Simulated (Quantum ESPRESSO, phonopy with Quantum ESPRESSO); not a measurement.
# CaSe (Fm-3m): a volume series of phonon spectra, part 6 of 8

Which modes of CaSe drive its thermal expansion?

Measurements to reproduce:
- heat capacity C_P per formula unit 48.1 J/mol/K near room temperature (given in “High-Throughput Prediction of Finite-Temperature Properties using the Quasi-Harmonic Approximation”, 2016, arXiv:1603.06924)

Quantum ESPRESSO 7.5; DFT LDA, scalar-relativistic, plane waves, GBRV ultrasoft pseudopotentials.

So far. Step 5 (Born charges and dielectric tensor): The Born charges sum to zero within 0.0080 e; the rest is removed before use. Acoustic frequencies in this log differ from zero by the error of the sum rule, which ph.x does not impose. Step 6 (Forces on a displaced cell): At this level the gap is 1.70 eV on the k-mesh of the self-consistent run, which can miss the band edges.

The database entry behind the starting cell differs from later determinations by our own check (0.1 to 0.3 % short, probably kX units), so it need not match the best structure at ambient conditions.

## 8. Phonons, V/V0 1

This step: DFT LDA, scalar-relativistic, plane waves, GBRV ultrasoft pseudopotentials (phonopy with Quantum ESPRESSO 4.10.0 / 7.5).

The job ended after 3.1 min (4 threads of Arm Neoverse V1, shared host; 12 min of CPU time).

Numbers from this step:

```yaml
point_group: m-3m
highest_frequency: 267.4 cm⁻¹
debye_temperature_from_the_second_moment: 308 K
lowest_frequency_on_the_path: 0 cm⁻¹
zero_point_energy: 0.05856 eV/cell
gamma_frequencies: 0, 0, 0, 191.4, 191.4, 191.4 cm⁻¹ (negative: imaginary)
```

Phonopy, LO-TO term from ph.x's tensors. Phonon branches along the path, in cm⁻¹:

| point | branch 1 | branch 2 | branch 3 | branch 4 | branch 5 | branch 6 |
| --- | --- | --- | --- | --- | --- | --- |
| Γ | 0 | 0 | 0 | 191 | 191 | 267 |
| halfway | 69 | 69 | 139 | 200 | 200 | 223 |
| X | 83 | 83 | 123 | 198 | 198 | 210 |
| halfway | 87 | 98 | 121 | 194 | 201 | 211 |
| U | 99 | 115 | 126 | 185 | 210 | 212 |
| jump to K | 99 | 115 | 126 | 184 | 210 | 212 |
| halfway | 79 | 108 | 132 | 162 | 205 | 250 |
| Γ | 0 | 0 | 0 | 191 | 191 | 267 |
| halfway | 83 | 83 | 114 | 181 | 181 | 265 |
| L | 127 | 127 | 162 | 164 | 164 | 262 |
| halfway | 115 | 116 | 144 | 174 | 192 | 238 |
| W | 107 | 107 | 132 | 184 | 209 | 209 |
| halfway | 92 | 107 | 119 | 193 | 202 | 211 |
| X | 83 | 83 | 123 | 198 | 198 | 210 |

The phonon branches as a text plot (rows in cm⁻¹):

```
    262 |**                      *******************
    251 |  **                   *                   **
    240 |    *                **                      *
    228 |                   **                         *
    217 |     **          **                            **
    206 |       *********** *****                       *********
    195 |*******  *******        ********             **     ****
    184 |                **        ***   ****        *  *****
    173 |                  *     **          ***  ******
    162 |                   **  *               *****
    150 |       **          ****               *    **
    139 |     **  *        *                 **       ***
    128 |          ***    *   ***               *****    ****
    117 |    *        ***** **              *  *     ***    *****
    106 |               *  ***  ***                     **** *
     95 |              ****   **           * **             ****
     84 |  **     ******        ***         *                 ***
     72 |     ****                 **
     61 |    *                   ****    ***
     50 |
     39 | ***                      ***   **
     28 |                            *  *
     17 | *
      6 |*                            **
         Γ           X  U|K            Γ         L        W     X
```

Harmonic. Thermo, by row:

| T (K) | F_vib (meV/atom) | S (J/mol-atom/K) | C_V (J/mol-atom/K) |
| --- | --- | --- | --- |
| 0 | 29.28 | 0 | 0 |
| 50 | 28.89 | 2.898 | 7.113 |
| 100 | 25.3 | 11.1 | 16.48 |
| 150 | 17.53 | 18.65 | 20.46 |
| 200 | 6.21 | 24.81 | 22.24 |
| 250 | -8 | 29.88 | 23.15 |
| 300 | -24.62 | 34.16 | 23.68 |
| 350 | -43.3 | 37.83 | 24 |
| 400 | -63.75 | 41.05 | 24.21 |
| 450 | -85.78 | 43.91 | 24.36 |
| 500 | -109.2 | 46.48 | 24.47 |
| 550 | -133.9 | 48.82 | 24.55 |
| 600 | -159.8 | 50.96 | 24.61 |
| 650 | -186.7 | 52.93 | 24.66 |
| 700 | -214.6 | 54.76 | 24.7 |
| 750 | -243.4 | 56.47 | 24.73 |
| 800 | -273.1 | 58.06 | 24.75 |
| 850 | -303.6 | 59.56 | 24.77 |
| 900 | -334.8 | 60.98 | 24.79 |
| 950 | -366.8 | 62.32 | 24.81 |
| 1000 | -399.4 | 63.59 | 24.82 |

The modes has structure finer than the step of the table below, so its rows give means over 5 cm⁻¹, whole bins alone (the curve runs from -10 to 285 cm⁻¹). Peaks (cm⁻¹: height): Ca 112.6: 0.0106, 199.8: 0.0425, 229.6: 0.0185, 238.8: 0.0196, 248.1: 0.0190; Se 121.9: 0.0510, 144.1: 0.0366, 199.8: 0.0153.

Phonopy on the run's constants, 17x17x17 mesh, Gaussian sigma 2.1 cm⁻¹. Modes against wavenumber; means over each step; values in 1/cm⁻¹/cell:

| wavenumber (cm⁻¹) | Ca | Se |
| --- | --- | --- |
| -5 | 4.2e-6 | 1.2e-5 |
| 0 | 2.9e-5 | 5.9e-5 |
| 5 | 3.9e-6 | 1.4e-5 |
| 10 | 0 | 2.0e-7 |
| 15 | 3.3e-5 | 7.2e-5 |
| 20 | 2.6e-4 | 5.1e-4 |
| 25 | 1.7e-4 | 3.4e-4 |
| 30 | 2.4e-4 | 4.9e-4 |
| 35 | 6.1e-4 | 0.00125 |
| 40 | 6.6e-4 | 0.00138 |
| 45 | 6.0e-4 | 0.00130 |
| 50 | 0.00104 | 0.00227 |
| 55 | 0.00156 | 0.00348 |
| 60 | 0.00153 | 0.00350 |
| 65 | 0.00200 | 0.00479 |
| 70 | 0.00269 | 0.00654 |
| 75 | 0.00358 | 0.00902 |
| 80 | 0.00516 | 0.0134 |
| 85 | 0.00784 | 0.0209 |
| 90 | 0.00850 | 0.0234 |
| 95 | 0.00935 | 0.0271 |
| 100 | 0.00930 | 0.0285 |
| 105 | 0.00968 | 0.0319 |
| 110 | 0.00959 | 0.0352 |
| 115 | 0.00896 | 0.0380 |
| 120 | 0.00810 | 0.0476 |
| 125 | 0.00521 | 0.0442 |
| 130 | 0.00352 | 0.0223 |
| 135 | 0.00435 | 0.0244 |
| 140 | 0.00509 | 0.0282 |
| 145 | 0.00536 | 0.0336 |
| 150 | 0.00294 | 0.0194 |
| 155 | 0.00395 | 0.00656 |
| 160 | 0.0105 | 0.00307 |
| 165 | 0.0195 | 0.00468 |
| 170 | 0.0243 | 0.00701 |
| 175 | 0.0276 | 0.00864 |
| 180 | 0.0310 | 0.00969 |
| 185 | 0.0322 | 0.0103 |
| 190 | 0.0320 | 0.0114 |
| 195 | 0.0371 | 0.0136 |
| 200 | 0.0411 | 0.0146 |
| 205 | 0.0328 | 0.0105 |
| 210 | 0.0276 | 0.00725 |
| 215 | 0.0194 | 0.00353 |
| 220 | 0.0172 | 0.00181 |
| 225 | 0.0147 | 0.00120 |
| 230 | 0.0166 | 0.00113 |
| 235 | 0.0142 | 0.00111 |
| 240 | 0.0165 | 0.00135 |
| 245 | 0.0139 | 0.00139 |
| 250 | 0.0153 | 0.00179 |
| 255 | 0.0149 | 0.00208 |
| 260 | 0.0130 | 0.00231 |
| 265 | 0.00608 | 0.00164 |
| 270 | 6.7e-4 | 2.5e-4 |
| 275 | 4.8e-6 | 1.6e-6 |
| 280 | 0 | 0 |

No LO-TO term. The modes at Γ (shares of kinetic energy by element, %):

| mode | frequency (cm⁻¹) | symmetry | Ca % | Se % |
| --- | --- | --- | --- | --- |
| 1 | 0.0 | T1u | 34 | 66 |
| 2 | 0.0 | T1u | 34 | 66 |
| 3 | 0.0 | T1u | 34 | 66 |
| 4 | 191.4 | T1u | 66 | 34 |
| 5 | 191.4 | T1u | 66 | 34 |
| 6 | 191.4 | T1u | 66 | 34 |

Displacements in mode 6 (191.4 cm⁻¹), the largest set to 1:
```
Ca1  0.00  0.00  1.00
Se2  0.00  0.00 -0.51
```

No mode is imaginary beyond numerical noise along the path.

The time given is that of the 2 pw.x runs on displaced cells behind this step.

## 9. Ground state at this cell, V/V0 1.015

A tight ground state at this cell gives the energy of this member; its pressure is the stress at this cutoff, which can carry an offset from the finite basis.

This step: DFT LDA, scalar-relativistic, plane waves, GBRV ultrasoft pseudopotentials (Quantum ESPRESSO 7.5).

System of this step: CaSe. It takes space group Fm-3m (No. 225, cubic). Conventional cell: a = 5.820 Å, b = 5.820 Å, c = 5.820 Å, α = 90.00°, β = 90.00°, γ = 90.00°. Nearest to Ca lie 6 Se at 2.91 Å. Se has 6 Ca at 2.91 Å nearest. Farther neighbours and most contacts between anions are not listed.

Contents of scf.in:

```
 &control
    calculation='scf',
    prefix='x',
    outdir='./tmp',
    pseudo_dir='./pseudo',
    tprnfor=.true.,
    tstress=.true.,
 /
 &system
    ibrav=0,
    nat=2,
    ntyp=2,
    ecutwfc=40.0,
    ecutrho=240.0,
    occupations='fixed',
    nbnd=10,
 /
 &electrons
    conv_thr=1.0d-12,
    mixing_beta=0.7,
    electron_maxstep=100,
 /
ATOMIC_SPECIES
 Ca     40.0780  Ca.upf
 Se     78.9710  Se.upf
CELL_PARAMETERS angstrom
     0.000000000    2.910052820    2.910052820
     2.910052820    0.000000000    2.910052820
     2.910052820    2.910052820    0.000000000
ATOMIC_POSITIONS crystal
 Ca     0.000000000   0.000000000   0.000000000
 Se     0.500000000   0.500000000   0.500000000
K_POINTS automatic
 8 8 8 0 0 0
```

Command:

```
> OMP_NUM_THREADS=1 mpirun -n 4 pw.x -nk 4 -in scf.in > scf.out
```

Output:

```text
[banner, memory and clock lines left out]
Program PWSCF v.7.5

     Message from routine setup:
     using ibrav=0 with symmetry is DISCOURAGED, use correct ibrav instead

     G-vector sticks info

     bravais-lattice index     =            0
     lattice parameter (alat)  =       7.7770  a.u.
     unit-cell volume          =     332.6053 (a.u.)^3
     number of atoms/cell      =            2
     number of atomic types    =            2
     number of electrons       =        16.00
[...]
atom    2 type  2   force =    -0.00000000    0.00000000   -0.00000000

     Total force =     0.000000     Total SCF correction =     0.000000

     Computing stress (Cartesian axis) and pressure

          total   stress  (Ry/bohr**3)                   (kbar)     P=       -8.34
  -0.00005672   0.00000000   0.00000000           -8.34        0.00        0.00
   0.00000000  -0.00005672  -0.00000000            0.00       -8.34       -0.00
   0.00000000  -0.00000000  -0.00005672            0.00       -0.00       -8.34

     XML data file, charge density, pseudopotentials, collected wavefunctions
[key lines of the parts left out:]
!    total energy              =    -118.40626875 Ry
convergence has been achieved in  11 iterations
```

The job ended after 4.3 s (4 MPI ranks; 17 s of CPU time).

At this level the gap is 1.75 eV on the k-mesh of the self-consistent run, which can miss the band edges.

## 10. Zone-centre response

In a polar crystal the Born charges and ε∞ give the long-range dipole term that a finite supercell misses. They are those of this k-mesh and were not tested on a denser one; where the gap is small they converge slowly, and the LO modes with them.

Contents of ph.in:

```
phonons
 &inputph
    prefix='x',
    outdir='./tmp',
    fildyn='x.dyn',
    tr2_ph=1.0d-18,
    epsil=.true.,
 /
0.000000000 0.000000000 0.000000000
```

scf.in is that of step 9.

Command:

```
> OMP_NUM_THREADS=1 mpirun -n 4 ph.x -nk 4 -in ph.in > ph.out
```

Output:

```text
[banner, memory and clock lines left out]
Program PHONON v.7.5

     ./tmp/x.save/

     IMPORTANT: XC functional enforced from input :
     Exchange-correlation= PZ
                           (   1   1   0   0   0   0   0)
     Any further DFT definition will be discarded
     Please, verify this is what you really want

     G-vector sticks info

     Reading collected, re-writing distributed wavefunctions in ./tmp/

     Number and degeneracy of irreps per q-point
       N         xq(1)         xq(2)         xq(3)   N irreps
[...]
freq (    1) =      -0.202550 [THz] =      -6.756345 [cm-1]
     freq (    2) =      -0.202550 [THz] =      -6.756345 [cm-1]
     freq (    3) =      -0.202550 [THz] =      -6.756345 [cm-1]
     freq (    4) =       5.567272 [THz] =     185.704189 [cm-1]
     freq (    5) =       5.567272 [THz] =     185.704189 [cm-1]
     freq (    6) =       5.567272 [THz] =     185.704189 [cm-1]
 **************************************************************************

     Mode symmetry, O_h (m-3m)  point group:

     freq (   1-   3) =         -6.8  [cm-1]   --> T_1u G_15  G_4- I
     freq (   4-   6) =        185.7  [cm-1]   --> T_1u G_15  G_4- I
```

Run time: 58 s. Hardware: 4 MPI ranks.

ε∞:

```
6.03 0.00 0.00
0.00 6.03 0.00
0.00 0.00 6.03
```

The Born charges sum to zero within 0.0077 e; the rest is removed before use. Acoustic frequencies in this log differ from zero by the error of the sum rule, which ph.x does not impose.

## 11. A displaced supercell

One atom (for the harmonic constants) or a pair of atoms (for the cubic ones) is moved by a few hundredths of an ångström; the forces on all atoms give a column of force constants. The threshold is tight because the forces are small.

System of this step: CaSe. It takes space group Imm2 (No. 44, orthorhombic). Conventional cell: a = 8.231 Å, b = 11.640 Å, c = 8.231 Å, α = 90.00°, β = 90.00°, γ = 90.00°. Ca has 6 Se at 2.90 to 2.92 Å nearest. Nearest to Ca lie 6 Se at 2.91 Å. Ca has 6 Se at 2.91 Å nearest. Se has 6 Ca at 2.91 Å nearest. Farther neighbours and most contacts between anions are not listed.

Contents of disp-00001.in:

```
 &control
    calculation='scf',
    prefix='x',
    outdir='./tmp',
    pseudo_dir='./pseudo',
    tprnfor=.true.,
    disk_io='none',
 /
 &system
    ibrav=0,
    nat=16,
    ntyp=2,
    ecutwfc=40.0,
    ecutrho=240.0,
    occupations='fixed',
    nbnd=66,
 /
 &electrons
    conv_thr=1.0d-11,
    mixing_beta=0.7,
    electron_maxstep=100,
 /
ATOMIC_SPECIES
 Ca     40.0780  Ca.upf
 Se     78.9710  Se.upf
CELL_PARAMETERS angstrom
     0.000000000    5.820105640    5.820105640
     5.820105640    0.000000000    5.820105640
     5.820105640    5.820105640    0.000000000
ATOMIC_POSITIONS crystal
 Ca     0.002429876   0.000000000   0.000000000
 Ca     0.500000000   0.000000000   0.000000000
 Ca     0.000000000   0.500000000   0.000000000
 Ca     0.500000000   0.500000000   0.000000000
 Ca     0.000000000   0.000000000   0.500000000
 Ca     0.500000000   0.000000000   0.500000000
 Ca     0.000000000   0.500000000   0.500000000
 Ca     0.500000000   0.500000000   0.500000000
 Se     0.250000000   0.250000000   0.250000000
 Se     0.750000000   0.250000000   0.250000000
 Se     0.250000000   0.750000000   0.250000000
 Se     0.750000000   0.750000000   0.250000000
 Se     0.250000000   0.250000000   0.750000000
 Se     0.750000000   0.250000000   0.750000000
 Se     0.250000000   0.750000000   0.750000000
 Se     0.750000000   0.750000000   0.750000000
K_POINTS automatic
 3 3 3 0 0 0
```

Command:

```
> OMP_NUM_THREADS=1 mpirun -n 2 pw.x -nk 2 -in disp-00001.in > disp-00001.out
```

Output:

```text
[banner, memory and clock lines left out]
Program PWSCF v.7.5

     Message from routine setup:
     using ibrav=0 with symmetry is DISCOURAGED, use correct ibrav instead

     G-vector sticks info

     bravais-lattice index     =            0
     lattice parameter (alat)  =      15.5541  a.u.
     unit-cell volume          =    2660.8427 (a.u.)^3
     number of atoms/cell      =           16
     number of atomic types    =            2
     number of electrons       =       128.00
[...]
atom    1 type  1   force =    -0.00000000   -0.00273650   -0.00273650
     atom    2 type  1   force =     0.00000000    0.00068511    0.00068511
     atom    3 type  1   force =     0.00056029   -0.00001692    0.00012473
[...]
atom   15 type  2   force =     0.00000548    0.00007445    0.00007445
     atom   16 type  2   force =    -0.00000005    0.00000654    0.00000654

     Total force =     0.004515     Total SCF correction =     0.000005
     Message from routine punch:
     Nothing written, as per user request (disk_io='none')
[key lines of the parts left out:]
!    total energy              =    -947.24935948 Ry
convergence has been achieved in  12 iterations
```

The job ended after 3 min (2 MPI ranks; 6.1 min of CPU time).

## 12. Lattice dynamics at this volume, V/V0 1.015

This step: DFT LDA, scalar-relativistic, plane waves, GBRV ultrasoft pseudopotentials (phonopy with Quantum ESPRESSO 4.10.0 / 7.5).

The job ended after 3.2 min (4 threads; 12 min of CPU time).

Phonopy, LO-TO term from ph.x's tensors. Phonon branches along the path, in cm⁻¹:

| point | branch 1 | branch 2 | branch 3 | branch 4 | branch 5 | branch 6 |
| --- | --- | --- | --- | --- | --- | --- |
| Γ | 0 | 0 | 0 | 186 | 186 | 263 |
| halfway | 68 | 68 | 135 | 194 | 194 | 219 |
| X | 83 | 83 | 123 | 191 | 191 | 203 |
| halfway | 87 | 97 | 121 | 188 | 195 | 204 |
| U | 97 | 115 | 124 | 178 | 204 | 205 |
| jump to K | 97 | 115 | 124 | 178 | 204 | 205 |
| halfway | 78 | 104 | 129 | 157 | 199 | 246 |
| Γ | 0 | 0 | 0 | 186 | 186 | 263 |
| halfway | 81 | 81 | 112 | 176 | 176 | 261 |
| L | 124 | 124 | 158 | 158 | 159 | 258 |
| halfway | 113 | 114 | 142 | 168 | 186 | 233 |
| W | 107 | 107 | 129 | 179 | 202 | 202 |
| halfway | 92 | 106 | 119 | 187 | 196 | 204 |
| X | 83 | 83 | 123 | 191 | 191 | 203 |

The phonon branches as a text plot (rows in cm⁻¹):

```
    258 |**                      *******************
    247 |  **                   *                   **
    236 |    *                **                      *
    225 |     **            **                         *
    214 |                  *                            *
    203 |       *****************                       *********
    192 | ***************        *****                 *     ****
    181 |*              ***        **********        **  ****
    170 |                  *     **          ***    *****
    159 |                   **  *               *****
    148 |       ***         ****               *    **
    137 |     **           *                 **       ***
    126 |          *****  *     *                ****    ****  **
    115 |    *          *** ****            *  **   ****   ****
    104 |               *  ***  ***                     ******
     93 |              ****   **           * **              ***
     82 |  **     ******        ***         *                  **
     71 |     ****                 **
     60 |    *                   ****    ***
     49 |                          **
     38 | ***                        *   **
     27 |                            *  *
     16 | *                             *
      5 |*                            **
         Γ           X  U|K            Γ         L        W     X
```

No mode is imaginary beyond numerical noise along the path. The highest zone-centre mode (no LO–TO term) moved by -3.1 % for a volume change of +1.5 %.

The time given is that of the 2 pw.x runs on displaced cells behind this step.

## 13. Ground state at this cell, V/V0 0.985

A tight ground state at this cell gives the energy of this member; its pressure is the stress at this cutoff, which can carry an offset from the finite basis.

This step: DFT LDA, scalar-relativistic, plane waves, GBRV ultrasoft pseudopotentials (Quantum ESPRESSO 7.5).

System of this step: CaSe. The structure is cubic, space group Fm-3m (No. 225). Conventional cell: a = 5.762 Å, b = 5.762 Å, c = 5.762 Å, α = 90.00°, β = 90.00°, γ = 90.00°. Ca has 6 Se at 2.88 Å nearest. Nearest to Se lie 6 Ca at 2.88 Å. Farther neighbours and most contacts between anions are not listed.

Changes to scf.in since step 10:

```diff
@@ -26,5 +26,5 @@
 CELL_PARAMETERS angstrom
-     0.000000000    2.910052820    2.910052820
-     2.910052820    0.000000000    2.910052820
-     2.910052820    2.910052820    0.000000000
+     0.000000000    2.881095150    2.881095150
+     2.881095150    0.000000000    2.881095150
+     2.881095150    2.881095150    0.000000000
 ATOMIC_POSITIONS crystal
```

Command:

```
> OMP_NUM_THREADS=1 mpirun -n 4 pw.x -nk 4 -in scf.in > scf.out
```

Output:

```text
[banner, memory and clock lines left out]
Program PWSCF v.7.5

     Message from routine setup:
     using ibrav=0 with symmetry is DISCOURAGED, use correct ibrav instead

     G-vector sticks info

     bravais-lattice index     =            0
     lattice parameter (alat)  =       7.6997  a.u.
     unit-cell volume          =     322.7746 (a.u.)^3
     number of atoms/cell      =            2
     number of atomic types    =            2
     number of electrons       =        16.00
[...]
atom    2 type  2   force =     0.00000000    0.00000000    0.00000000

     Total force =     0.000000     Total SCF correction =     0.000000

     Computing stress (Cartesian axis) and pressure

          total   stress  (Ry/bohr**3)                   (kbar)     P=        8.92
   0.00006061   0.00000000   0.00000000            8.92        0.00        0.00
   0.00000000   0.00006061   0.00000000            0.00        8.92        0.00
   0.00000000   0.00000000   0.00006061            0.00        0.00        8.92

     XML data file, charge density, pseudopotentials, collected wavefunctions
[key lines of the parts left out:]
!    total energy              =    -118.40623143 Ry
convergence has been achieved in  12 iterations
```

The job ended after 4.7 s (4 MPI ranks; 18 s of CPU time).

The run ends at a pressure of 0.89 GPa.

## 14. Born charges and dielectric tensor

In a polar crystal the Born charges and ε∞ give the long-range dipole term that a finite supercell misses. They are those of this k-mesh and were not tested on a denser one; where the gap is small they converge slowly, and the LO modes with them.

ph.in is that of step 10.

scf.in is that of step 13.

Command:

```
> OMP_NUM_THREADS=1 mpirun -n 4 ph.x -nk 4 -in ph.in > ph.out
```

Output:

```text
[banner, memory and clock lines left out]
Program PHONON v.7.5

     ./tmp/x.save/

     IMPORTANT: XC functional enforced from input :
     Exchange-correlation= PZ
                           (   1   1   0   0   0   0   0)
     Any further DFT definition will be discarded
     Please, verify this is what you really want

     G-vector sticks info

     Reading collected, re-writing distributed wavefunctions in ./tmp/

     Number and degeneracy of irreps per q-point
       N         xq(1)         xq(2)         xq(3)   N irreps
[...]
freq (    1) =      -0.237489 [THz] =      -7.921795 [cm-1]
     freq (    2) =      -0.237489 [THz] =      -7.921795 [cm-1]
     freq (    3) =      -0.237489 [THz] =      -7.921795 [cm-1]
     freq (    4) =       5.928153 [THz] =     197.741906 [cm-1]
     freq (    5) =       5.928153 [THz] =     197.741906 [cm-1]
     freq (    6) =       5.928153 [THz] =     197.741906 [cm-1]
 **************************************************************************

     Mode symmetry, O_h (m-3m)  point group:

     freq (   1-   3) =         -7.9  [cm-1]   --> T_1u G_15  G_4- I
     freq (   4-   6) =        197.7  [cm-1]   --> T_1u G_15  G_4- I
```

The job ended after 57 s (4 MPI ranks; 3.8 min of CPU time).

ε∞:

```
6.14 0.00 0.00
0.00 6.14 0.00
0.00 0.00 6.14
```

The Born charges sum to zero within 0.0083 e; the rest is removed before use. Acoustic frequencies in this log differ from zero by the error of the sum rule, which ph.x does not impose.

[end of part 6 of 8]

[Logs are printed without paths, hosts, clocks, repeated set-up lines and the standing remarks that a program may print on its own settings, such as how far it seeks lower states.]

[Hosts, paths, dates, database ids (printed as entryN), source tags and the programs' standing remarks are cut or masked in the printed files.]

[A step with changed settings may run another functional than the one named; its input shows which.]

[Of the runs on displaced cells, only some may be shown.]
